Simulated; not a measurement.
**Ir (Fm-3m, 1 atom in the cell): from the cell to its phonons**

Aim: the vibrations of Ir (Fm-3m, 1 atom in the cell), their spectra, and whether the structure is stable.

Calculated with an electronic-structure code; DFT PBEsol, scalar-relativistic, plane waves, PAW.

The database entry behind the starting cell differs from later determinations by our own check (0.1 to 0.3 % short, probably kX units), so it need not match the best structure at ambient conditions.

## (1) Starting point

Symmetry: Fm-3m, No. 225, cubic system. Conventional cell: a = 3.831 Å, b = 3.831 Å, c = 3.831 Å, α = 90.00°, β = 90.00°, γ = 90.00°. Nearest to Ir lie 12 Ir at 2.71 Å.

## (2) Relaxation

The cell and atoms are relaxed, since residual forces and stress would shift the frequencies.

The input, input.yaml:

```yaml
crystal:
  lattice:
    - [0.0, 1.9156, 1.9156]
    - [1.9156, 0.0, 1.9156]
    - [1.9156, 1.9156, 0.0]
  atoms:
    - { symbol: Ir, position: [0.0, 0.0, 0.0] }
kpoints:
  mp_grid: { grid: [22, 22, 22] }
hamiltonian:
  xc: pbesol
scf:
  occupations: { method: gaussian, width: 0.1 }
output:
  forces: true
  stress: true
  eigenvalues: true
  write_density: true
  write_potential: true
  elf: true
  volumetric_format: npy
relax:
  adjacent_minimum: "off"
  f_tol: 0.005
  max_steps: 80
  cell: { stress_tol: 0.05 }
```

Launch:

```sh
$ dft run input.yaml --threads 4 --pin off --max-ram 7168MiB --backend cpu --events-out ev --progress --plain --runs-dir out
```

Numbers of over 12 decimals in the logs are rounded to 6 here.

The log of the run:

```text
Engine: dft, aarch64-unknown-linux-gnu
Pseudopotentials: kind: paw
Pseudopotential: Ir, paw, valence charge 17, recommended cutoff 420 eV (normal), Ir.paw
Functional definition: PBEsol
  exchange = pbesol_x
  correlation = pbesol_c
Crystal: 1 atoms, lattice volume = 14.059 Å³
Basis set: ecut = 420 eV, 283 PW (Γ), exchange–correlation on 40×40×40 points (8 copies of the dense FFT grid, shifted against one another)
Bands: 13, of which v1, the nominal top of the filled ones, is band 9 counted from 1 (8 counted from 0)
Symmetry: 48 space group operations
Space group: Fm-3m (ITA 225), of the structure as read, at distance tolerance 2.4e-5 Å
k-points: 328 of 10648
Non-local potential: Ir, projectors of the file, l = 0: 3, l = 1: 2, l = 2: 2, l = 3: 1
PAW form: soft (Blöchl's): semilocal exchange-correlation on the pseudo side does not see the compensation charge
PAW frozen core: Ir, regenerated for the run's functional, and the local potential with it (the file was generated under x = pbe(κ = 0.804, μ = 0.219515), c = pbe(β = 0.066725))
PAW one-centre angular grid: Ir, 590 points (default); XC on 64 Gauss nodes
Initial density: superposition of atomic densities (neutral atoms: chi_scale 0, normalization atom), corrected by the library's trained network
Initial wavefunctions: pseudopotential atomic-orbital guess
Functional: x = pbesol(κ = 0.804, μ = 0.123457), c = pbesol(β = 0.046)
SCF iter   1: F=—  HF=-11799.033791 eV  |F-HF|=—  |Δ(HF+E_count)|=         —  Δρ=5.81e-3  dr2=2.10e-3  ethr=1.77e-3  ⟨swp⟩=5.0  Hψ=21538  notcnv=0
preconditioner: auto → none  [metal: Δε(μ)=0.013 eV  Ē_g=14.275 eV  σ=0.100 eV  W_gap=0.08  n_scr=0 (ndim 8)  ℏωp=29.7 eV  f_vac=0.000  D(μ)=1.11/eV (n_scr^D=14)]
SCF iter   2: F=—  HF=-11799.033314 eV  |F-HF|=—  |Δ(HF+E_count)|=   4.77e-4  Δρ=2.37e-3  dr2=1.22e-4  ethr=1.24e-5  ⟨swp⟩=2.4  Hψ=8817  notcnv=0
SCF iter   3: F=—  HF=-11799.033428 eV  |F-HF|=—  |Δ(HF+E_count)|=   1.14e-4  Δρ=1.07e-3  dr2=2.39e-5  ethr=7.16e-7  ⟨swp⟩=1.1  Hψ=4289  notcnv=0
SCF iter   4: F=—  HF=-11799.033460 eV  |F-HF|=—  |Δ(HF+E_count)|=   3.17e-5  Δρ=4.66e-5  dr2=1.06e-7  ethr=1.41e-7  ⟨swp⟩=2.0  Hψ=5617  notcnv=0
iter 5 did not close the SCF: its close was put off for the readings that it lacked (scf_convergence_deferred on its scf_iter line)
SCF iter   5: F=-11799.033460 eV  HF=-11799.033460 eV  |F-HF|=5.11e-9  |Δ(HF+E_count)|=   2.61e-8  Δρ=7.40e-6  dr2=6.96e-9  ethr=6.25e-10  ⟨swp⟩=2.2  Hψ=5793  notcnv=0
SCF iter   6: F=-11799.033460 eV  HF=-11799.033460 eV  |F-HF|=1.29e-10  |Δ(HF+E_count)|=   2.28e-9  Δρ=1.24e-6  dr2=1.86e-10  ethr=4.09e-11  ⟨swp⟩=5.6  Hψ=21511  notcnv=0
SCF 1 converged in 6 iterations: F = -11799.033460 eV  dr2 = 1.86e-10
  greatest PAW one-centre occupation: 1.000 electrons in one spin orbital (limit 2), on the Ir atom at site 0 (counted from 0), in its partial waves of l = 0
relax step   1: F+E_penalty+E_count = -11799.03345975 eV  Δ(F+E_penalty+E_count) = +0.000e0 eV  max|allowed force component| = 0.000e0 eV/Å  Δτ_max = 0.0000 Å  P = -0.219 GPa  Ω = 14.059 Å³  (6 SCF iters, dr2 threshold 1.00e-7 eV, accepted)
Crystal: 1 atoms, lattice volume = 14.036 Å³
Initial density: handed on by an earlier stage of this run
Initial wavefunctions: those handed on with the density
iter 1 solved again at ethr=2.07e-9 eV; its pass at ethr=3.10e-3 eV (dr2=3.53e-7 eV) is discarded
SCF iter   1: F=—  HF=-11799.033457 eV  |F-HF|=—  |Δ(HF+E_count)|=         —  Δρ=7.31e-5  dr2=4.19e-7  ethr=2.07e-9  ⟨swp⟩=2.3  Hψ=27559  notcnv=0
preconditioner: auto → none  [metal: Δε(μ)=0.004 eV  Ē_g=14.306 eV  σ=0.100 eV  W_gap=0.02  n_scr=0 (ndim 8)  ℏωp=29.7 eV  f_vac=0.000  D(μ)=1.12/eV (n_scr^D=14)]
SCF iter   2: F=-11799.033457 eV  HF=-11799.033457 eV  |F-HF|=2.65e-8  |Δ(HF+E_count)|=   1.45e-7  Δρ=3.12e-5  dr2=3.54e-8  ethr=5.88e-10  ⟨swp⟩=5.2  Hψ=22484  notcnv=0
SCF 2 converged in 2 iterations: F = -11799.033457 eV  dr2 = 3.54e-8
relax step   2: F+E_penalty+E_count = -11799.03345736 eV  Δ(F+E_penalty+E_count) = +2.394e-6 eV  max|allowed force component| = 0.000e0 eV/Å  Δτ_max = 0.0000 Å  P = +0.393 GPa  Ω = 14.036 Å³  energy of the carried Pulay correction = +9.580e-6 eV  (2 SCF iters, dr2 threshold 1.00e-7 eV, rejected (line search))
Crystal: 1 atoms, lattice volume = 14.051 Å³
iter 1 solved again at ethr=5.68e-10 eV; its pass at ethr=3.10e-3 eV (dr2=9.66e-8 eV) is discarded
SCF iter   1: F=—  HF=-11799.033469 eV  |F-HF|=—  |Δ(HF+E_count)|=         —  Δρ=3.22e-5  dr2=1.40e-7  ethr=5.68e-10  ⟨swp⟩=3.2  Hψ=29319  notcnv=0
preconditioner: auto → none  [metal: Δε(μ)=0.004 eV  Ē_g=14.293 eV  σ=0.100 eV  W_gap=0.02  n_scr=0 (ndim 8)  ℏωp=29.7 eV  f_vac=0.000  D(μ)=1.12/eV (n_scr^D=14)]
SCF iter   2: F=—  HF=-11799.033469 eV  |F-HF|=—  |Δ(HF+E_count)|=   1.78e-7  Δρ=5.84e-6  dr2=1.85e-9  ethr=5.68e-10  ⟨swp⟩=2.3  Hψ=6506  notcnv=0
SCF iter   3: F=—  HF=-11799.033469 eV  |F-HF|=—  |Δ(HF+E_count)|=  9.82e-11  Δρ=2.58e-6  dr2=2.56e-10  ethr=1.09e-11  ⟨swp⟩=2.8  Hψ=6744  notcnv=0
SCF iter   4: F=-11799.033469 eV  HF=-11799.033469 eV  |F-HF|=3.64e-12  |Δ(HF+E_count)|=  1.53e-10  Δρ=1.12e-7  dr2=4.05e-13  ethr=1.00e-12  ⟨swp⟩=4.0  Hψ=17285  notcnv=0
SCF 3 converged in 4 iterations: F = -11799.033469 eV  dr2 = 4.05e-13
relax step   3: F+E_penalty+E_count = -11799.03346866 eV  Δ(F+E_penalty+E_count) = -8.906e-6 eV  max|allowed force component| = 0.000e0 eV/Å  Δτ_max = 0.0000 Å  P = -0.001 GPa  Ω = 14.051 Å³  energy of the carried Pulay correction = +3.430e-6 eV  (4 SCF iters, accepted)
Initial wavefunctions: pseudopotential atomic-orbital guess (no wavefunctions were taken with the density)
iter 1 solved again at ethr=4.12e-8 eV; its pass at ethr=3.10e-3 eV (dr2=7.01e-6 eV) is discarded
SCF iter   1: F=—  HF=-11799.033464 eV  |F-HF|=—  |Δ(HF+E_count)|=         —  Δρ=2.19e-6  dr2=1.00e-10  ethr=4.12e-8  ⟨swp⟩=3.0  Hψ=32645  notcnv=0
eigensolver tolerance schedule: the retry pair's looser diagonalisation over-reported the residual by 69807.57 of it (diagonalisation noise at 12.93 of the residual, at the tolerance the schedule requests for it); recorded, not acted on — ethr = c·dr2/N_el stays at c = 1.0e-1
SCF iter   2: F=—  HF=-11799.033464 eV  |F-HF|=—  |Δ(HF+E_count)|=   7.79e-7  Δρ=1.01e-6  dr2=2.59e-11  ethr=1.00e-12  ⟨swp⟩=3.1  Hψ=8432  notcnv=0
SCF iter   3: F=-11799.033464 eV  HF=-11799.033464 eV  |F-HF|=5.46e-12  |Δ(HF+E_count)|=  1.82e-12  Δρ=3.08e-7  dr2=9.70e-12  ethr=1.00e-12  ⟨swp⟩=6.0  Hψ=19973  notcnv=0
SCF 4 converged in 3 iterations: F = -11799.033464 eV  dr2 = 9.70e-12
relax step   4: F+E_penalty+E_count = -11799.03346444 eV  Δ(F+E_penalty+E_count) = +4.219e-6 eV  max|allowed force component| = 0.000e0 eV/Å  Δτ_max = 0.0000 Å  P = +0.000 GPa  Ω = 14.051 Å³  stress off target by 3.07e-5 GPa  SCF on the basis re-selected at this cell (its energy is not comparable with the rows above)  (3 SCF iters)
basis re-selected at this cell: Δ(F+E_penalty+E_count) = +4.219e-6 eV, ΔP = +0.001 GPa vs the last step (what re-selecting the basis moved, of the pressure what is left beyond the Pulay correction that the steps carried, after the strain that the cell walked since its last selection, with what the two solves' SCF thresholds leave and, on support functions, any second-order correction that the steps lacked; it is no measure of the basis error at this ecutwfc). This SCF's stress stands 3.07e-5 GPa from its target on what of the cell is left free (relax.cell.stress_tol is 5.00e-2 GPa) and its largest allowed force component is 0.00e0 eV/Å (relax.f_tol is 5.00e-3 eV/Å): [rest of the remark cut]
SCF converged after 3 iterations
Free energy (F): -11799.033464 eV
Harris-Foulkes:  -11799.033464 eV  (|F-HF|=5.46e-12)
Internal energy: -11799.027874 eV  (E = F + TS)
E sigma→0 (E₀):  -11799.030669 eV
Entropy (-TS):   -0.005590 eV (-5.590 meV/atom)
Fermi energy:    25.844969 eV
--- Per-component energies (eV) ---
  E_band       = -82.267947
  E_kinetic    = 623.467614
  E_local      = -1058.140225  (includes V_loc(G=0)·N_el)
  E_nonlocal   = 75.794734
  E_hartree    = 405.516749
  E_xc         = -266.677339
  E_vxc        = -299.931763  (∫ρ·V_xc dr)
  E_paw        = -9088.716502  (= ΣΔE_a)
  E_vpaw       = -234.491976  (= ΣTr[D̂ρ^β])
  E_aug_tail   = 0.000051  (compensation charges beyond the density's cutoff)
  E_ewald      = -2490.538241
  E_core_change = 0.265285  (= ΣΔE_core)
  E_smearing   = -0.005590  (= −TS)
  E_closure    = -0.000000  (closes the sum)
  Σ components = -11799.033464   (vs F -11799.033464, Δ=0.00e0)
--- Forces (eV/Å), atoms counted from 1 ---
  atom   1  Ir    -0.00000000    -0.00000000    -0.00000000
  max |Σ_I F_I| component: 3.29e-32 eV/Å
--- Stress (GPa, compression-positive) ---
        0.000031      -0.000000      -0.000000
       -0.000000       0.000031      -0.000000
       -0.000000      -0.000000       0.000031
  P = ⅓ Tr σ = 0.0000 GPa (0.000 kbar)
--- Band table (eV; the first three rows and the last of 328) ---
  k-point 0: bands = [... 5 lower, 21.9292, 21.9292, 21.9292, 24.6754, 24.6754, 39.4237, 44.9616, 44.9616]
  k-point 1: bands = [... 5 lower, 21.8776, 21.9702, 21.9702, 24.6476, 24.6476, 39.5877, 44.5053, 45.1180]
  k-point 2: bands = [... 5 lower, 21.7380, 22.0830, 22.0830, 24.5787, 24.5787, 40.0534, 43.4898, 45.5785]
  k-point 327: bands = [... 5 lower, 20.5042, 21.3791, 24.1081, 27.3931, 34.0551, 34.3700, 35.4191, 39.2214]
--- Relaxed structure (3 steps of the walk, 2 accepted, 1 SCFs on fresh bases) ---
  F+E_penalty+E_count = -11799.03346444 eV   max|allowed force component| = 0.000e0 eV/Å   (the final SCF, on the basis selected at the relaxed cell)
  cell:  # Å, volume = 14.0507 Å³
    - [0, 1.915238, 1.915238]
    - [1.915238, 0.0, 1.915238]
    - [1.915238, 1.915238, 0]
  atoms:
    - { symbol: Ir, position: [0.0, 0.0, 0.0] }
```

It took 3.2 s on 4 threads of Arm Neoverse V2, shared host; peak memory 0.35 GiB.

Little changed from the start: no atom moved by 0.005 Å and no cell edge by 0.1 %.

This step gave:

```
pressure          : 3.07e-5 GPa
volume per atom   : 14.05 Å³
gap on the k-mesh : 0 eV
```

Electrostatic potential energy in the ac plane of the conventional cell at fractional y = 0.000, with atoms of Ir within 0.2 Å of it. With pseudopotentials it is smooth inside the atoms' cores, unlike the true potential.

Ten even steps from '0' (-53 eV) to '9' (28 eV), each cell a mean:
```
01369999998520
12589999998642
55789999999865
88998866789988
99997533468999
99985210147999
99985100036999
99985200136999
99986421258999
99998655578999
67899888899886
34689999999753
01479999998521
00369999998510
```
Columns run along a (3.8 Å; values clipped at the 3rd and 97th percentile), rows up along c (3.8 Å), edges of the conventional cell, whose origin can differ from the input's. Atoms in or near the plane, at fractional coordinates: Ir at (0.00, 0.00), Ir at (0.50, 0.50).

Valence density in the ac plane of the conventional cell at fractional y = 0.000, with atoms of Ir within 0.2 Å of it. It is the smooth field of the valence electrons, not physical close to the nuclei.

Ten even steps from '_' (0.2 e/Å³) to '@' (9.0 e/Å³), each cell a mean:
```
@@%%==..______________::**@@
##++::________________..--**
::..____________________..::
____________......__________
__________::==++--..________
________..++%%@@##--..______
________::##@@@@@@++..______
________::**@@@@%%==..______
________..--**##++::________
__________..::::..__________
....______________________..
++--..__________________::==
@@##--..______________..++%%
@@@@++..______________::##@@
```
Columns run along a (3.8 Å), rows up along c (3.8 Å), edges of the conventional cell, whose origin can differ from the input's. Atoms in or near the plane, at fractional coordinates: Ir at (0.00, 0.00), Ir at (0.50, 0.50).

ELF in the ac plane of the conventional cell at fractional y = 0.000, with atoms of Ir within 0.2 Å of it. It is the smooth field of the valence electrons, not physical close to the nuclei.

Ten even steps from '_' (0.16) to '@' (0.66), each cell a mean:
```
##@@@@==::..______..--**@@%%
@@@@**--::::......::::==##@@
##**------::::::::::----==**
--::::------==++==------::--
....::::--**@@@@%%++--::::..
__....::**@@@@%%@@%%==::..__
____..--##@@##==%%@@++::..__
____..--**@@%%##@@@@==::..__
....::::==##@@@@@@**--::::..
::::::----==**##**------::::
++==------::----::::------==
@@%%++--::::......::::--**@@
%%@@%%==::..____....::**@@@@
==%%@@++::..______..--##@@##
```
Columns run along a (3.8 Å), rows up along c (3.8 Å), edges of the conventional cell, whose origin can differ from the input's. Atoms in or near the plane, at fractional coordinates: Ir at (0.00, 0.00), Ir at (0.50, 0.50).

In this step the volume went from 14.06 to 14.05 Å³/atom.

## (3) Tight relaxation

Phonons need a cell at rest on their own settings, so the relaxation is repeated with tight tolerances on forces and stress on the k mesh and occupations of the first response run.

input.yaml, the sections that differ from step 2:

```yaml
crystal:
  lattice:
    - [0.0, 1.915237833, 1.915237833]
    - [1.915237833, 0.0, 1.915237833]
    - [1.915237833, 1.915237833, 0.0]
  atoms:
    - { symbol: Ir, position: [0.0, 0.0, 0.0] }
kpoints:
  mp_grid: { grid: [24, 24, 24] }
scf:
  occupations: { method: methfessel_paxton, width: 0.2 }
relax:
  adjacent_minimum: "off"
  f_tol: 0.001
  max_steps: 60
  cell: { stress_tol: 0.01 }
# hamiltonian, output: as in step 2
```

The log of the run:

```text
[...]
Crystal: 1 atoms, lattice volume = 14.051 Å³
Basis set: ecut = 420 eV, 283 PW (Γ), exchange–correlation on 40×40×40 points (8 copies of the dense FFT grid, shifted against one another)
Bands: 13, of which v1, the nominal top of the filled ones, is band 9 counted from 1 (8 counted from 0)
Symmetry: 48 space group operations
[...]
k-points: 413 of 13824
[...]
k-point 2: bands = [... 5 lower, 21.7739, 22.0685, 22.0685, 24.6019, 24.6019, 39.9633, 43.6844, 45.4898]
  k-point 412: bands = [... 5 lower, 20.9317, 20.9317, 24.0439, 27.4044, 34.0476, 34.9316, 34.9316, 39.2405]
--- Relaxed structure (3 steps of the walk, 2 accepted, 1 SCFs on fresh bases) ---
[...]
cell:  # Å, volume = 14.0477 Å³
    - [0, 1.915100, 1.915100]
    - [1.915100, 0, 1.915100]
    - [1.915100, 1.915100, 0]
  atoms:
    - { symbol: Ir, position: [0.0, 0.0, 0.0] }
[key lines of the parts left out:]
SCF converged after 4 iterations
Free energy (F): -11799.033967 eV
Fermi energy:    25.891573 eV
P = ⅓ Tr σ = -0.0002 GPa (-0.002 kbar)
```

Elapsed: 4.1 s, on 4 threads; peak memory 0.38 GiB.

Little changed from the start: no atom moved by 0.005 Å and no cell edge by 0.1 %.

Numbers from this step:

```
pressure : -1.85e-4 GPa
```

Electrostatic potential energy in the ac plane of the conventional cell at fractional y = 0.000, with atoms of Ir within 0.2 Å of it. With pseudopotentials it is smooth inside the atoms' cores, unlike the true potential.

Values in eV, 14 rows by 14 columns, each cell a mean:
```
-51 -43 -25   4  21  26  28  28  28  25  16  -9 -33 -48
-37 -29 -11  12  23  26  26  26  26  25  20   3 -19 -33
-12  -5   9  20  23  23  21  21  22  23  22  16   3  -9
 15  18  21  23  20  12   4   1   7  16  22  22  20  16
 25  25  25  21   9 -11 -25 -28 -20  -3  16  23  25  25
 28  27  25  18  -5 -29 -43 -47 -39 -20   7  22  26  28
 28  28  25  15 -12 -37 -51 -53 -47 -28   1  21  26  28
 28  28  25  16  -9 -33 -48 -51 -43 -25   4  21  26  28
 26  26  25  20   3 -19 -33 -37 -29 -11  12  23  26  26
 21  22  23  22  16   3  -9 -12  -5   9  20  23  23  21
  1   7  16  22  22  20  16  15  18  21  23  20  12   4
-28 -20  -3  16  23  25  25  25  25  25  21   9 -11 -25
-47 -39 -20   7  22  26  28  28  27  25  18  -5 -29 -43
-53 -47 -28   1  21  26  28  28  28  25  15 -12 -37 -51
```
Columns run along a (3.8 Å; values clipped at the 3rd and 97th percentile), rows up along c (3.8 Å), edges of the conventional cell, whose origin can differ from the input's. Atoms in or near the plane, at fractional coordinates: Ir at (0.00, 0.00), Ir at (0.50, 0.50).

ELF in the ac plane of the conventional cell at fractional y = 0.000, with atoms of Ir within 0.2 Å of it. It is the smooth field of the valence electrons, not physical close to the nuclei.

Ten even steps from '_' (0.16) to '@' (0.66), each cell a mean:
```
##@@@@==::..______..--**@@%%
@@@@**--::::......::::==##@@
##**------::::::::::----==**
--::::------==++==------::--
....::::--**@@@@%%++--::::..
__....::**@@@@%%@@%%==::..__
____..--##@@##==%%@@++::..__
____..--**@@%%##@@@@==::..__
....::::==##@@@@@@**--::::..
::::::----==**##**------::::
++==------::----::::------==
@@%%++--::::......::::--**@@
%%@@%%==::..____....::**@@@@
==%%@@++::..______..--##@@##
```
Columns run along a (3.8 Å), rows up along c (3.8 Å), edges of the conventional cell, whose origin can differ from the input's. Atoms in or near the plane, at fractional coordinates: Ir at (0.00, 0.00), Ir at (0.50, 0.50).

Valence density in the ac plane of the conventional cell at fractional y = 0.000, with atoms of Ir within 0.2 Å of it. It is the smooth field of the valence electrons, not physical close to the nuclei.

Ten even steps from '0' (0.2 e/Å³) to '9' (9.0 e/Å³), each cell a mean:
```
98410000000269
75200000000136
21000000000012
00000011100000
00000245310000
00001589731000
00002799951000
00002699841000
00001367520000
00000122100000
11000000000001
53100000000024
97310000000158
99510000000279
```
Columns run along a (3.8 Å), rows up along c (3.8 Å), edges of the conventional cell, whose origin can differ from the input's. Atoms in or near the plane, at fractional coordinates: Ir at (0.00, 0.00), Ir at (0.50, 0.50).

The forces vanish by symmetry and the pressure is 0.000 GPa, within the tolerances set. The cell now holds 14.05 Å³/atom.

(Part 1 of 2 ends here.)

[Logs are printed without paths, hosts, clocks, repeated set-up lines and the standing remarks that a program may print on its own settings, such as how far it seeks lower states.]

[Hosts, paths, dates, database ids (printed as entryN), source tags and the programs' standing remarks are cut or masked in the printed files.]
